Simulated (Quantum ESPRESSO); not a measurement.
## PrCd: which magnetic order is lowest

Aim: find out which collinear order of PrCd costs least.

Method: PBE with U = 6 eV on Pr f (atomic projectors); plane waves with SSSP 1.3 efficiency PBE potentials, no spin-orbit coupling, in Quantum ESPRESSO 7.5.

### 1. Set-up

It takes space group Pm-3m (No. 221, cubic). Conventional cell: a = 3.820 Å, b = 3.820 Å, c = 3.820 Å, α = 90.00°, β = 90.00°, γ = 90.00°. Pr has 8 Cd at 3.31 Å nearest. Nearest to Cd lie 8 Pr at 3.31 Å. Farther neighbours are not listed.

Structure file:

```cif
data_structure
_symmetry_space_group_name_H-M 'P 1'
_symmetry_Int_Tables_number 1
_cell_length_a 3.8200
_cell_length_b 3.8200
_cell_length_c 3.8200
_cell_angle_alpha 90.000
_cell_angle_beta 90.000
_cell_angle_gamma 90.000
_cell_volume 55.74
loop_
_atom_site_label
_atom_site_type_symbol
_atom_site_fract_x
_atom_site_fract_y
_atom_site_fract_z
_atom_site_occupancy
Pr1 Pr 0.50000 0.50000 0.50000 1
Cd2 Cd 0.00000 0.00000 0.00000 1
```

The cell comes from the Crystallography Open Database.

### 2. Start 1: ferro +

The signs are those of the starting moments on the seeded atoms, the atoms that are given a moment.

pw.in

```
&CONTROL
  calculation = 'scf'
  prefix = 'pwscf'
  outdir = './tmp'
  pseudo_dir = './pseudo'
  disk_io = 'nowf'
/
&SYSTEM
  ibrav = 0
  celldm(1) = 8
  nat = 2
  ntyp = 2
  ecutwfc = 60
  ecutrho = 480
  nbnd = 20
  occupations = 'smearing'
  smearing = 'fd'
  degauss = 0.00999582
  nspin = 2
  starting_magnetization(1) = 0.1538
  starting_magnetization(2) = 0
/
&ELECTRONS
  conv_thr = 4d-09
  electron_maxstep = 150
  mixing_beta = 0.3
/
ATOMIC_SPECIES
Pr    140.9077 Pr.paw.z_13.atompaw.wentzcovitch.v1.2.upf
Cd    112.4140 Cd.pbe-dn-rrkjus_psl.0.3.1.UPF
CELL_PARAMETERS alat
   0.9023442245088    0.0000000000000    0.0000000000000
   0.0000000000000    0.9023442245088    0.0000000000000
   0.0000000000000    0.0000000000000    0.9023442245088
ATOMIC_POSITIONS crystal
Pr      0.5000000000    0.5000000000    0.5000000000
Cd      0.0000000000    0.0000000000    0.0000000000
K_POINTS automatic
8 8 8 0 0 0
HUBBARD {atomic}
U Pr-4f 6.0000
```

The run is started by

```
$ OMP_NUM_THREADS=1 mpirun -n 4 pw.x -nk 4 -in pw.in > pw.out
```

Log:

```text
Program PWSCF v.7.5 starts

     file Pr.paw.z_13.atompaw.wentzcovitch.v1.2.upf: wavefunction(s)  6S 0P 5D 0D 0F renormalized
     file Cd.pbe-dn-rrkjus_psl.0.3.1.UPF: wavefunction(s)  4D renormalized
     Message from routine setup:
     using ibrav=0 with symmetry is DISCOURAGED, use correct ibrav instead

     K-points division:     npool     =       4
     Subspace diagonalization in iterative solution of the eigenvalue problem:

     G-vector sticks info
     --------------------
     sticks:   dense  smooth     PW     G-vecs:    dense   smooth      PW
     Sum        1993     989    293                66875    23583    3887

     Using Slab Decomposition

     bravais-lattice index     =            0
     lattice parameter (alat)  =       8.0000  a.u.
     unit-cell volume          =     376.1722 (a.u.)^3
     number of atoms/cell      =            2
     number of atomic types    =            2
     number of electrons       =        25.00
     number of Kohn-Sham states=           20
     kinetic-energy cutoff     =      60.0000  Ry
     charge density cutoff     =     480.0000  Ry
     scf convergence threshold =      4.0E-09
     mixing beta               =       0.3000
     number of iterations used =            8  plain     mixing
     Exchange-correlation= PBE
                           (   1   4   3   4   0   0   0)
     Hubbard projectors: atomic
     Hubbard parameters of DFT+U (Dudarev formulation) in eV:
     U(Pr-4f) =  6.0000

     Internal variables: lda_plus_u =T, lda_plus_u_kind = 0

     Internal variables: orbital_resolved =F, hub_pot_fix =F, apply_U = F

     celldm(1)=   8.000000  celldm(2)=   0.000000  celldm(3)=   0.000000
     celldm(4)=   0.000000  celldm(5)=   0.000000  celldm(6)=   0.000000

     crystal axes: (cart. coord. in units of alat)
               a(1) = (   0.902344   0.000000   0.000000 )
               a(2) = (   0.000000   0.902344   0.000000 )
               a(3) = (   0.000000   0.000000   0.902344 )

     reciprocal axes: (cart. coord. in units 2 pi/alat)
               b(1) = (  1.108225  0.000000  0.000000 )
               b(2) = (  0.000000  1.108225  0.000000 )
               b(3) = (  0.000000  0.000000  1.108225 )

     PseudoPot. # 1 for Pr read from file:
     Pr.paw.z_13.atompaw.wentzcovitch.v1.2.upf
     Pseudo is Projector augmented-wave + core cor, Zval = 13.0
     Generated using ATOMPAW code
     Shape of augmentation charge: BESSEL
     Using radial grid of 1103 points,  8 beta functions with:
                l(1) =   0
                l(2) =   0
                l(3) =   1
                l(4) =   1
                l(5) =   2
                l(6) =   2
                l(7) =   3
                l(8) =   3
     Q(r) pseudized with 0 coefficients

     PseudoPot. # 2 for Cd read from file:
     Cd.pbe-dn-rrkjus_psl.0.3.1.UPF
     Pseudo is Ultrasoft + core correction, Zval = 12.0
     Generated using "atomic" code by A. Dal Corso  v.5.0.99 svn rev. 10869
     Using radial grid of 1239 points,  6 beta functions with:
                l(1) =   0
                l(2) =   0
                l(3) =   1
                l(4) =   1
                l(5) =   2
                l(6) =   2
     Q(r) pseudized with 0 coefficients

     atomic species   valence    mass     pseudopotential
     Pr               13.00   140.90770     Pr( 1.00)
     Cd               12.00   112.41400     Cd( 1.00)

     Starting magnetic structure
     atomic species   magnetization
     Pr              0.154
     Cd              0.000

     48 Sym. Ops., with inversion, found

   Cartesian axes

     site n.     atom                  positions (alat units)
         1        Pr     tau(   1) = (   0.4511721   0.4511721   0.4511721  )
         2        Cd     tau(   2) = (   0.0000000   0.0000000   0.0000000  )

     number of k points=    35  Fermi-Dirac smearing, width (Ry)=  0.0100
                       cart. coord. in units 2pi/alat
        k(    1) = (   0.0000000   0.0000000   0.0000000), wk =   0.0019531
        k(    2) = (   0.0000000   0.0000000   0.1385281), wk =   0.0117188
        k(    3) = (   0.0000000   0.0000000   0.2770561), wk =   0.0117188
        k(    4) = (   0.0000000   0.0000000   0.4155842), wk =   0.0117188
        k(    5) = (   0.0000000   0.0000000  -0.5541123), wk =   0.0058594
        [... 30 further k-points ...]

     Dense  grid:    66875 G-vectors     FFT dimensions: (  54,  54,  54)

     Smooth grid:    23583 G-vectors     FFT dimensions: (  36,  36,  36)

     Generating pointlists ...
     new r_m :   0.3223 (alat units)  2.5788 (a.u.) for type    1
     new r_m :   0.3223 (alat units)  2.5788 (a.u.) for type    2

     Initial potential from superposition of free atoms

     starting charge      24.9877, renormalised to      25.0000

     STARTING HUBBARD OCCUPATIONS:

     =================== HUBBARD OCCUPATIONS ===================
     ------------------------ ATOM    1 ------------------------
     Tr[ns(  1)] (up, down, total) =   2.00000  0.00000  2.00000
     Atomic magnetic moment for atom   1 =   2.00000
     [... lines left out ...]
     Number of occupied Hubbard levels =    2.0000

     Atomic wfc used for Hubbard projectors are NOT orthogonalized

     Starting wfcs are   41 randomized atomic wfcs
     Checking if some PAW data can be deallocated...

     Self-consistent Calculation

     iteration #  1     ecut=    60.00 Ry     beta= 0.30
     Davidson diagonalization with overlap
     ethr =  1.00E-02,  avg # of iterations =  1.4

     =================== HUBBARD OCCUPATIONS ===================
     ------------------------ ATOM    1 ------------------------
     Tr[ns(  1)] (up, down, total) =   0.97486  0.02853  1.00339
     Atomic magnetic moment for atom   1 =   0.94632
     [... lines left out ...]
     Number of occupied Hubbard levels =    1.0034

     total energy              =    -630.01055261 Ry
     estimated scf accuracy    <       0.57190682 Ry

     total magnetization       =     1.35 Bohr mag/cell
     absolute magnetization    =     1.35 Bohr mag/cell

     iteration #  2     ecut=    60.00 Ry     beta= 0.30
     Davidson diagonalization with overlap
     ethr =  2.29E-03,  avg # of iterations =  3.6

     total energy              =    -629.99820446 Ry
     estimated scf accuracy    <       6.14160212 Ry

     total magnetization       =     5.02 Bohr mag/cell
     absolute magnetization    =     5.04 Bohr mag/cell

     iteration #  3     ecut=    60.00 Ry     beta= 0.30
     Davidson diagonalization with overlap
     ethr =  2.29E-03,  avg # of iterations =  1.5

     total energy              =    -630.29190944 Ry
     estimated scf accuracy    <       0.10682805 Ry

     total magnetization       =     2.58 Bohr mag/cell
     absolute magnetization    =     2.58 Bohr mag/cell

     [... further iterations left out ...]

     iteration # 26     ecut=    60.00 Ry     beta= 0.30
     Davidson diagonalization with overlap
     ethr =  8.66E-10,  avg # of iterations =  1.0

     total energy              =    -630.29376867 Ry
     estimated scf accuracy    <       0.00000003 Ry

     total magnetization       =     2.66 Bohr mag/cell
     absolute magnetization    =     2.66 Bohr mag/cell

     iteration # 27     ecut=    60.00 Ry     beta= 0.30
     Davidson diagonalization with overlap
     ethr =  1.19E-10,  avg # of iterations =  3.2

     total energy              =    -630.29376868 Ry
     estimated scf accuracy    <       0.00000004 Ry

     total magnetization       =     2.66 Bohr mag/cell
     absolute magnetization    =     2.66 Bohr mag/cell

     iteration # 28     ecut=    60.00 Ry     beta= 0.30
     Davidson diagonalization with overlap
     ethr =  1.19E-10,  avg # of iterations =  1.9

     total energy              =    -630.29376870 Ry
     estimated scf accuracy    <       0.00000001 Ry

     total magnetization       =     2.66 Bohr mag/cell
     absolute magnetization    =     2.66 Bohr mag/cell

     iteration # 29     ecut=    60.00 Ry     beta= 0.30
     Davidson diagonalization with overlap
     ethr =  4.21E-11,  avg # of iterations =  4.8

     Magnetic moment per site  (integrated on atomic sphere of radius R)
     atom   1 (R=0.322)  charge= 10.7999  magn=  2.2842
     atom   2 (R=0.322)  charge= 11.2290  magn=  0.0458

     End of self-consistent calculation

     =================== HUBBARD OCCUPATIONS ===================
     ------------------------ ATOM    1 ------------------------
     Tr[ns(  1)] (up, down, total) =   2.12958  0.01980  2.14938
     Atomic magnetic moment for atom   1 =   2.10978
     [... lines left out ...]
     Number of occupied Hubbard levels =    2.1494

     [... lines left out ...]
     the Fermi energy is    11.6238 ev

!    total energy              =    -630.29376872 Ry
     estimated scf accuracy    <          3.4E-09 Ry
     smearing contrib. (-TS)   =      -0.04479497 Ry
     internal energy E=F+TS    =    -630.24897375 Ry

     The total energy is F=E-TS. E is the sum of the following terms:
     one-electron contribution =     -42.57421716 Ry
     hartree contribution      =      44.06268481 Ry
     xc contribution           =     -54.94670427 Ry
     ewald contribution        =    -157.68346807 Ry
     Hubbard energy            =       0.33103409 Ry
     one-center paw contrib.   =    -419.43830314 Ry

     total magnetization       =     2.66 Bohr mag/cell
     absolute magnetization    =     2.66 Bohr mag/cell

     convergence has been achieved in  29 iterations

=------------------------------------------------------------------------------=
   JOB DONE.
=------------------------------------------------------------------------------=
```

Wall time 64 s (4 MPI ranks of Arm Neoverse V2, shared host); peak memory 1.1 GiB.

Spin moment in the atom's sphere by atom:

```csv
atom,spin moment in the atom's sphere (μB)
Pr1,2.28
Cd2,0.05
```

Numbers from this step:

```
smearing term TS       : 0.6095 eV
magnetization          : 2.659 μB
absolute magnetization : 2.66 μB
final state            : ferromagnetic
```

[end of part 1 of 2]

[Logs and program files are shortened in this print: banners, set-up blocks, solver, clock and traceback lines can be left out without a mark of their own.]

[Logs are printed without paths, hosts, clocks, repeated set-up lines and the standing remarks that a program may print on its own settings, such as how far it seeks lower states.]

[Hosts, paths, dates, database ids (printed as entryN), source tags and the programs' standing remarks are cut or masked in the printed files.]

[Where a cell is said to come from a database of computed structures, the database is the Materials Project.]
